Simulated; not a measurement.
# Angle-resolved view of bilayer ScCl3

How far below the vacuum do the levels of bilayer ScCl3 lie, and where along the normal do they sit?

Method: DFT, PBEsol, plane-wave PAW, default files, scalar-relativistic, in the first sound run; inputs show where later runs differ.

The database entry behind the starting cell is an old determination (1947), so it need not match the best structure at ambient conditions.

## Step 1: The structure

Symmetry: R-3, No. 148, trigonal system. The conventional cell has a = 6.384 Å, b = 6.384 Å, c = 17.780 Å, α = 90.00°, β = 90.00°, γ = 120.00°. Sc has 6 Cl at 2.58 Å nearest. Nearest to Cl lie 2 Sc at 2.58 Å. Farther neighbours and most contacts between anions are not listed.

## Step 2: The crystal that the slab is cut from

The crystal itself, as given and without relaxation, is the reference for what the surface changes.

input.yaml reads:

```yaml
crystal:
  lattice:
    - [3.192, 1.8429020593, 5.9266666667]
    - [-3.192, 1.8429020593, 5.9266666667]
    - [0.0, -3.6858041185, 5.9266666667]
  atoms:
    - { symbol: Sc, position: [0.3333, 0.3333, 0.3333] }
    - { symbol: Sc, position: [0.6667, 0.6667, 0.6667] }
    - { symbol: Cl, position: [0.7487, 0.4153, 0.082] }
    - { symbol: Cl, position: [0.082, 0.7487, 0.4153] }
    - { symbol: Cl, position: [0.4153, 0.082, 0.7487] }
    - { symbol: Cl, position: [0.2513, 0.5847, 0.918] }
    - { symbol: Cl, position: [0.918, 0.2513, 0.5847] }
    - { symbol: Cl, position: [0.5847, 0.918, 0.2513] }
kpoints:
  mp_grid: { grid: [4, 4, 4] }
scf:
  occupations: { method: fermi_dirac, width: 0.02 }
  n_extra_bands: 4
hamiltonian:
  xc: pbesol
  pseudopotentials: { kind: paw }
output:
  forces: true
  stress: true
```

On the command line:

```console
$ dft run input.yaml --threads 8 --pin off --max-ram 20480MiB --backend cpu --events-out ev --progress --plain --runs-dir out
```

Numbers of over 12 decimals in the logs are rounded to 6 here.

The program printed:

```text
scf.n_extra_bands = 4 over 32 filled bands (N_el = 64.0): the run solves 36 bands
Engine: dft, x86_64-unknown-linux-gnu
Pseudopotentials: kind: paw
Pseudopotential: Sc, paw, valence charge 11, recommended cutoff 420 eV (normal), Sc.paw
Pseudopotential: Cl, paw, valence charge 7, recommended cutoff 420 eV (normal), Cl.paw
Functional definition: PBEsol
  exchange = pbesol_x
  correlation = pbesol_c
Crystal: 8 atoms, lattice volume = 209.183 Å³
Basis set: ecut = 420 eV, 4129 PW (Γ), exchange–correlation on 96×96×96 points (8 copies of the dense FFT grid, shifted against one another)
Bands: 36, of which v1, the nominal top of the filled ones, is band 32 counted from 1 (31 counted from 0)
Symmetry: 6 space group operations
Space group: R-3 (ITA 148), of the structure as read, at distance tolerance 5.9e-5 Å
k-points: 14 of 64
Non-local potential: Sc, projectors of the file, l = 0: 3, l = 1: 2, l = 2: 3, l = 3: 1
Non-local potential: Cl, projectors of the file, l = 0: 2, l = 1: 2, l = 2: 2
PAW form: soft (Blöchl's): semilocal exchange-correlation on the pseudo side does not see the compensation charge
PAW frozen core: Sc, regenerated for the run's functional, and the local potential with it (the file was generated under x = pbe(κ = 0.804, μ = 0.219515), c = pbe(β = 0.066725))
PAW frozen core: Cl, regenerated for the run's functional, and the local potential with it (the file was generated under x = pbe(κ = 0.804, μ = 0.219515), c = pbe(β = 0.066725))
PAW one-centre angular grid: Sc, 590 points (default); XC on 64 Gauss nodes
PAW one-centre angular grid: Cl, 110 points (default); XC on 64 Gauss nodes
Initial density: superposition of atomic densities (neutral atoms: chi_scale 0, normalization atom), corrected by the library's trained network
Initial wavefunctions: pseudopotential atomic-orbital guess
Functional: x = pbesol(κ = 0.804, μ = 0.123457), c = pbesol(β = 0.046)
SCF iter   1: F=—  HF=-10604.084776 eV  |F-HF|=—  |Δ(HF+E_count)|=         —  Δρ=4.28e-3  dr2=7.30e-2  ethr=1.77e-3  ⟨swp⟩=5.6  Hψ=1998  notcnv=0
preconditioner: auto → Resta (q_TF=auto, 2.240 Å⁻¹)  ε∞=6.4  [insulator: Δε(μ)=2.981 eV  Ē_g=7.657 eV  σ=0.020 eV  W_gap=1.00  n_scr=46 (ndim 8)  ℏωp=17.8 eV  f_vac=0.048  D(μ)=0.00/eV (n_scr^D=0)  ε∞_Penn≈6.4]
SCF iter   2: F=—  HF=-10604.068687 eV  |F-HF|=—  |Δ(HF+E_count)|=   1.61e-2  Δρ=1.67e-3  dr2=5.67e-3  ethr=1.14e-4  ⟨swp⟩=2.6  Hψ=954  notcnv=0
SCF iter   3: F=—  HF=-10604.067709 eV  |F-HF|=—  |Δ(HF+E_count)|=   9.78e-4  Δρ=6.62e-4  dr2=1.03e-3  ethr=8.86e-6  ⟨swp⟩=2.0  Hψ=980  notcnv=0
SCF iter   4: F=—  HF=-10604.067768 eV  |F-HF|=—  |Δ(HF+E_count)|=   5.89e-5  Δρ=1.82e-4  dr2=6.00e-5  ethr=1.61e-6  ⟨swp⟩=2.9  Hψ=988  notcnv=0
SCF iter   5: F=—  HF=-10604.067863 eV  |F-HF|=—  |Δ(HF+E_count)|=   9.47e-5  Δρ=2.95e-5  dr2=1.95e-6  ethr=9.37e-8  ⟨swp⟩=2.1  Hψ=716  notcnv=0
SCF iter   6: F=—  HF=-10604.067867 eV  |F-HF|=—  |Δ(HF+E_count)|=   4.59e-6  Δρ=5.82e-6  dr2=1.47e-7  ethr=3.05e-9  ⟨swp⟩=2.0  Hψ=840  notcnv=0
SCF iter   7: F=-10604.067867 eV  HF=-10604.067867 eV  |F-HF|=1.17e-8  |Δ(HF+E_count)|=   1.63e-7  Δρ=1.40e-6  dr2=8.32e-9  ethr=1.56e-10  ⟨swp⟩=4.0  Hψ=1708  notcnv=0
SCF 1 converged in 7 iterations: F = -10604.067867 eV  dr2 = 8.32e-9
  greatest PAW one-centre occupation: 0.998 electrons in one spin orbital (limit 2), on the Sc atom at site 1 (counted from 0), in its partial waves of l = 0
SCF converged after 7 iterations
Free energy (F): -10604.067867 eV
Harris-Foulkes:  -10604.067867 eV  (|F-HF|=1.17e-8)
Internal energy: -10604.067867 eV  (E = F + TS)
E sigma→0 (E₀):  -10604.067867 eV
Fermi energy:    3.448001 eV
--- Per-component energies (eV) ---
  E_band       = -604.482006
  E_kinetic    = 1475.909087
  E_local      = -3948.926954  (includes V_loc(G=0)·N_el)
  E_nonlocal   = 332.407644
  E_hartree    = 1363.809252
  E_xc         = -839.972641
  E_vxc        = -981.835073  (∫ρ·V_xc dr)
  E_paw        = -5710.726970  (= ΣΔE_a)
  E_vpaw       = -209.656115  (= ΣTr[D̂ρ^β])
  E_aug_tail   = 0.000582  (compensation charges beyond the density's cutoff)
  E_ewald      = -3277.296509
  E_core_change = 0.728643  (= ΣΔE_core)
  E_smearing   = -0.000000  (= −TS)
  E_closure    = -0.000000  (closes the sum)
  Σ components = -10604.067867   (vs F -10604.067867, Δ=0.00e0)
--- Forces (eV/Å), atoms counted from 1 ---
  atom   1  Sc     0.00000000    -0.00000000    -0.00244392
  atom   2  Sc    -0.00000000     0.00000000     0.00244392
  atom   3  Cl    -0.75898607     0.00283356    -0.84125052
  atom   4  Cl     0.37703909    -0.65871800    -0.84125052
  atom   5  Cl     0.38194697     0.65588443    -0.84125052
  atom   6  Cl     0.75898607    -0.00283356     0.84125052
  atom   7  Cl    -0.37703909     0.65871800     0.84125052
  atom   8  Cl    -0.38194697    -0.65588443     0.84125052
  max |Σ_I F_I| component: 1.67e-16 eV/Å
--- Stress (GPa, compression-positive) ---
       -4.939313      -0.000000       0.000000
        0.000000      -4.939313      -0.000000
        0.000000      -0.000000      -4.959971
  P = ⅓ Tr σ = -4.9462 GPa (-49.462 kbar)
```

It took 0.93 s on 8 threads of AMD EPYC 7B13 (Zen 3), shared host; peak memory 0.82 GiB; 5.5 s of CPU time.

The column dr2 measures how far the density is from self-consistency, as an energy; F and HF (Harris–Foulkes) agree once it is small.

This step gave:

| Quantity | Value |
| --- | --- |
| free energy | -10604.0679 eV |
| Fermi energy | 3.448 eV |
| gap by band count | 3.089 eV |
| symmetry operations | 6 |
| pressure | -4.946 GPa |

Forces of up to 1.13 eV/Å remain, so this geometry is not at rest at this level. At -4.9 GPa the cell is away from the equilibrium volume of this level: left free, it would shrink.

## Step 3: Relaxing the atoms

System of this step: ScCl3. The cell holds 16 atoms: 12 Cl and 4 Sc. Cell: a = 6.384 Å, b = 6.384 Å, c = 23.843 Å, α = 90.0°, β = 90.0°, γ = 120.0°. It derives from ScCl3. How the cell was made: sheets cut from a layered crystal; 2 sheets. Regions: L1, 3 atoms (3 Cl); L2, 2 atoms (2 Sc); L3, 3 atoms (3 Cl); rest, 8 atoms (6 Cl and 2 Sc). Vacuum lies along c.

The cut or typed positions aren't at rest, and spectra shift with geometry, so the relaxation comes first. A dispersion term is on, which sets the spacing of the sheets.

input.yaml reads:

```yaml
crystal:
  lattice:
    - [6.384, 0.0, 0.0]
    - [-3.192, 5.528706178, 0.0]
    - [0.0, 0.0, 23.8425866667]
  atoms:
    - { symbol: Cl, position: [0.666633333, 0.666666667, 0.685436815] }
    - { symbol: Cl, position: [3.3333e-05, 0.333366667, 0.685436815] }
    - { symbol: Cl, position: [0.333333333, 0.999966667, 0.685436815] }
    - { symbol: Sc, position: [0.0, 0.0, 0.624312267] }
    - { symbol: Sc, position: [0.666666667, 0.333333333, 0.624262552] }
    - { symbol: Cl, position: [3.3333e-05, 0.666666667, 0.563138004] }
    - { symbol: Cl, position: [0.666633333, 0.999966667, 0.563138004] }
    - { symbol: Cl, position: [0.333333333, 0.333366667, 0.563138004] }
    - { symbol: Cl, position: [0.999966667, 0.333333333, 0.436861996] }
    - { symbol: Cl, position: [0.333366667, 3.3333e-05, 0.436861996] }
    - { symbol: Cl, position: [0.666666667, 0.666633333, 0.436861996] }
    - { symbol: Sc, position: [0.333333333, 0.666666667, 0.375737448] }
    - { symbol: Sc, position: [0.0, 0.0, 0.375687733] }
    - { symbol: Cl, position: [0.333366667, 0.333333333, 0.314563185] }
    - { symbol: Cl, position: [0.999966667, 0.666633333, 0.314563185] }
    - { symbol: Cl, position: [0.666666667, 3.3333e-05, 0.314563185] }
kpoints:
  mp_grid: { grid: [3, 3, 1] }
scf:
  occupations: { method: fermi_dirac, width: 0.02 }
  n_extra_bands: 13
hamiltonian:
  xc: pbesol
  pseudopotentials: { kind: paw }
  dispersion: d3bj
output:
  forces: true
  write_potential: true
  volumetric_format: []
relax:
  f_tol: 0.03
  max_steps: 45
```

The program printed:

```text
[...]
Crystal: 16 atoms, lattice volume = 841.530 Å³
Basis set: ecut = 420 eV, 16507 PW (Γ), exchange–correlation on 90×90×320 points (8 copies of the dense FFT grid, shifted against one another)
Bands: 77, of which v1, the nominal top of the filled ones, is band 64 counted from 1 (63 counted from 0)
Symmetry: 6 space group operations
[...]
k-points: 3 of 9
[...]
SCF iter   1: F=—  HF=-21210.484080 eV  |F-HF|=—  |Δ(HF+E_count)|=         —  Δρ=2.86e-3  dr2=1.34e-1  ethr=1.77e-3  ⟨swp⟩=5.0  Hψ=877  notcnv=0
[...]
SCF iter   6: F=-21210.456452 eV  HF=-21210.456454 eV  |F-HF|=1.47e-6  |Δ(HF+E_count)|=   3.89e-6  Δρ=1.13e-5  dr2=2.99e-6  ethr=8.19e-9  ⟨swp⟩=8.0  Hψ=1797  notcnv=0
SCF 1 converged in 6 iterations: F = -21210.456452 eV  dr2 = 2.99e-6
[...]
relax step   1: F+E_penalty+E_count = -21210.45645235 eV  Δ(F+E_penalty+E_count) = +0.000e0 eV  max|allowed force component| = 8.339e-1 eV/Å  Δτ_max = 0.0000 Å  (6 SCF iters, dr2 threshold 2.25e-5 eV, accepted)
[...]
iter 1 solved again at ethr=1.63e-3 eV; its pass at ethr=3.10e-3 eV (dr2=2.08e0 eV) is discarded
[...]
SCF iter   6: F=-21211.480455 eV  HF=-21211.480454 eV  |F-HF|=7.00e-7  |Δ(HF+E_count)|=   6.17e-5  Δρ=1.78e-5  dr2=5.25e-6  ethr=3.40e-8  ⟨swp⟩=11.0  Hψ=2149  notcnv=0
SCF 2 converged in 6 iterations: F = -21211.480455 eV  dr2 = 5.25e-6
relax step   2: F+E_penalty+E_count = -21211.48045511 eV  Δ(F+E_penalty+E_count) = -1.024e0 eV  max|allowed force component| = 4.049e-1 eV/Å  Δτ_max = 0.1976 Å  (6 SCF iters, dr2 threshold 4.35e-5 eV, accepted)
[...]
SCF iter   6: F=-21211.619524 eV  HF=-21211.619521 eV  |F-HF|=2.53e-6  |Δ(HF+E_count)|=   1.67e-5  Δρ=2.16e-5  dr2=3.12e-6  ethr=8.00e-9  ⟨swp⟩=10.0  Hψ=2058  notcnv=0
SCF 3 converged in 6 iterations: F = -21211.619524 eV  dr2 = 3.12e-6
relax step   3: F+E_penalty+E_count = -21211.61952387 eV  Δ(F+E_penalty+E_count) = -1.391e-1 eV  max|allowed force component| = 6.466e-2 eV/Å  Δτ_max = 0.1940 Å  (6 SCF iters, dr2 threshold 1.02e-5 eV, accepted)
SCF iter   1: F=—  HF=-21211.627167 eV  |F-HF|=—  |Δ(HF+E_count)|=         —  Δρ=1.41e-3  dr2=1.46e-2  ethr=1.42e-4  ⟨swp⟩=4.0  Hψ=509  notcnv=0  defer=19
[...]
SCF iter   7: F=-21211.624291 eV  HF=-21211.624291 eV  |F-HF|=2.01e-8  |Δ(HF+E_count)|=   6.54e-8  Δρ=1.20e-6  dr2=1.61e-8  ethr=7.81e-11  ⟨swp⟩=9.0  Hψ=1559  notcnv=0
SCF 4 converged in 7 iterations: F = -21211.624291 eV  dr2 = 1.61e-8
relax step   4: F+E_penalty+E_count = -21211.62429120 eV  Δ(F+E_penalty+E_count) = -4.767e-3 eV  max|allowed force component| = 9.486e-3 eV/Å  Δτ_max = 0.0486 Å  (7 SCF iters, accepted)
NSCF: frozen V_eff on 3 k-points
the band table was solved once a step of the walk had ended and its energy, with any forces and stress, was formed, with the checks that follow a solve (1141 applications of the Hamiltonian). They found nothing against the state; the energy, forces and stress were not computed again (output.eigenvalues in the input reference)
WARN: The output density's exchange-correlation potential varies sharply where the density is thin. Do not read a vacuum level from v_tot or v_xc, or from such a field of the output density. On a cell that repeats whose density bears no net charge and no dipole along the vacuum's axis use v_es (v_loc + v_h of the components); under efield.dipole_correction with no amplitude use v_es + v_field, which holds any externa [...]
SCF converged after 7 iterations
Free energy (F): -21211.624291 eV
[...]
Internal energy: -21211.624291 eV  (E = F + TS)
E sigma→0 (E₀):  -21211.624291 eV
Fermi energy:    -1.362496 eV
[...]
--- Forces (eV/Å), atoms counted from 1 ---
  atom   1  Cl     0.00141845     0.00021355    -0.00246665
  atom   2  Cl    -0.00052429    -0.00133518    -0.00246665
  atom   3  Cl    -0.00089416     0.00112164    -0.00246665
  atom   4  Sc     0.00000000     0.00000000    -0.00450110
  atom   5  Sc     0.00000000    -0.00000000    -0.00274950
  atom   6  Cl     0.00360883     0.00079251    -0.00948587
  atom   7  Cl    -0.00111808    -0.00352159    -0.00948587
  atom   8  Cl    -0.00249075     0.00272908    -0.00948587
  atom   9  Cl    -0.00360883    -0.00079251     0.00948587
  atom  10  Cl     0.00111808     0.00352159     0.00948587
  atom  11  Cl     0.00249075    -0.00272908     0.00948587
  atom  12  Sc    -0.00000000     0.00000000     0.00274950
  atom  13  Sc    -0.00000000    -0.00000000     0.00450110
  atom  14  Cl    -0.00141845    -0.00021355     0.00246665
  atom  15  Cl     0.00052429     0.00133518     0.00246665
  atom  16  Cl     0.00089416    -0.00112164     0.00246665
  max |Σ_I F_I| component: 1.30e-18 eV/Å
--- Band table (eV) ---
  k-point 0: bands = [... 60 lower, -3.3671, -3.3671, -3.3301, -3.3301, 0.9125, 0.9125, 0.9139, 0.9252, ... 9 higher]
  k-point 1: bands = [... 60 lower, -3.4677, -3.4025, -3.3768, -3.3148, 0.6613, 0.6687, 0.6914, 0.7166, ... 9 higher]
  k-point 2: bands = [... 60 lower, -3.5228, -3.4549, -3.4549, -3.4265, 0.5748, 0.5989, 0.5989, 0.6237, ... 9 higher]
--- Relaxed structure (4 steps of the walk, 4 accepted, 0 SCFs on fresh bases) ---
  F+E_penalty+E_count = -21211.62429120 eV   max|allowed force component| = 9.486e-3 eV/Å
  atoms:
    - { symbol: Cl, position: [0.696798, 0.666840, 0.679445] }
    - { symbol: Cl, position: [-0.029958, 0.303202, 0.679445] }
    - { symbol: Cl, position: [0.333160, 1.029958, 0.679445] }
    - { symbol: Sc, position: [4.762312508141526e-19, 1.3727289827344492e-19, 0.620467] }
    - { symbol: Sc, position: [0.666667, 0.333333, 0.620545] }
    - { symbol: Cl, position: [-0.028542, 0.666287, 0.561956] }
    - { symbol: Cl, position: [0.694829, 1.028542, 0.561956] }
    - { symbol: Cl, position: [0.333713, 0.305171, 0.561956] }
    - { symbol: Cl, position: [1.028542, 0.333713, 0.438044] }
    - { symbol: Cl, position: [0.305171, -0.028542, 0.438044] }
    - { symbol: Cl, position: [0.666287, 0.694829, 0.438044] }
    - { symbol: Sc, position: [0.333333, 0.666667, 0.379455] }
    - { symbol: Sc, position: [4.762312508141443e-19, 1.3727289827343635e-19, 0.379533] }
    - { symbol: Cl, position: [0.303202, 0.333160, 0.320555] }
    - { symbol: Cl, position: [1.029958, 0.696798, 0.320555] }
    - { symbol: Cl, position: [0.666840, -0.029958, 0.320555] }
```

Wall time 6.6 s (8 threads); peak memory 1.4 GiB.

Step by step:

| step | energy less that of the first step (eV) | largest force component (eV/Å) |
| --- | --- | --- |
| 1 | 0.0000 | 0.8339 |
| 2 | -1.0240 | 0.4049 |
| 3 | -1.1631 | 0.0647 |
| 4 | -1.1678 | 0.0095 |

The run keeps the 6 symmetry operations that it works with, so distortions that break them were not tested.

The atoms that moved most (Å):

| atom | dx | dy | dz | length |
| --- | --- | --- | --- | --- |
| Cl1 | 0.192 | 0.001 | -0.143 | 0.239 |
| Cl14 | -0.192 | -0.001 | 0.143 | 0.239 |
| Cl2 | -0.095 | -0.167 | -0.143 | 0.239 |
| Cl15 | 0.095 | 0.167 | 0.143 | 0.239 |
| Cl3 | -0.097 | 0.166 | -0.143 | 0.239 |
| Cl16 | 0.097 | -0.166 | 0.143 | 0.239 |
| Cl11 | -0.092 | 0.156 | 0.028 | 0.183 |
| Cl8 | 0.092 | -0.156 | -0.028 | 0.183 |

A gap read on the k-mesh alone can miss the band edges.

This step gave:

```
free energy                                                         : -21211.6243 eV
Fermi energy                                                        : -1.362 eV
gap on the k-mesh                                                   : 3.890 eV
ionisation potential, upper face                                    : 8.137 eV
upper vacuum level less the lowest empty level (Kohn–Sham affinity) : 4.248 eV
ionisation potential, lower face                                    : 8.137 eV
```

The relaxation ends 73 meV an atom lower, with a largest force component of 0.0095 eV/Å.

(Continued in part 2 of 4.)

[Logs are printed without paths, hosts, clocks, repeated set-up lines and the standing remarks that a program may print on its own settings, such as how far it seeks lower states.]

[Hosts, paths, dates, database ids (printed as entryN), source tags and the programs' standing remarks are cut or masked in the printed files.]

[Maps of the electrostatic potential energy from the program leave out the sawtooth potential of an applied field or a dipole correction, so their vacuum need not be flat; work functions include it.]
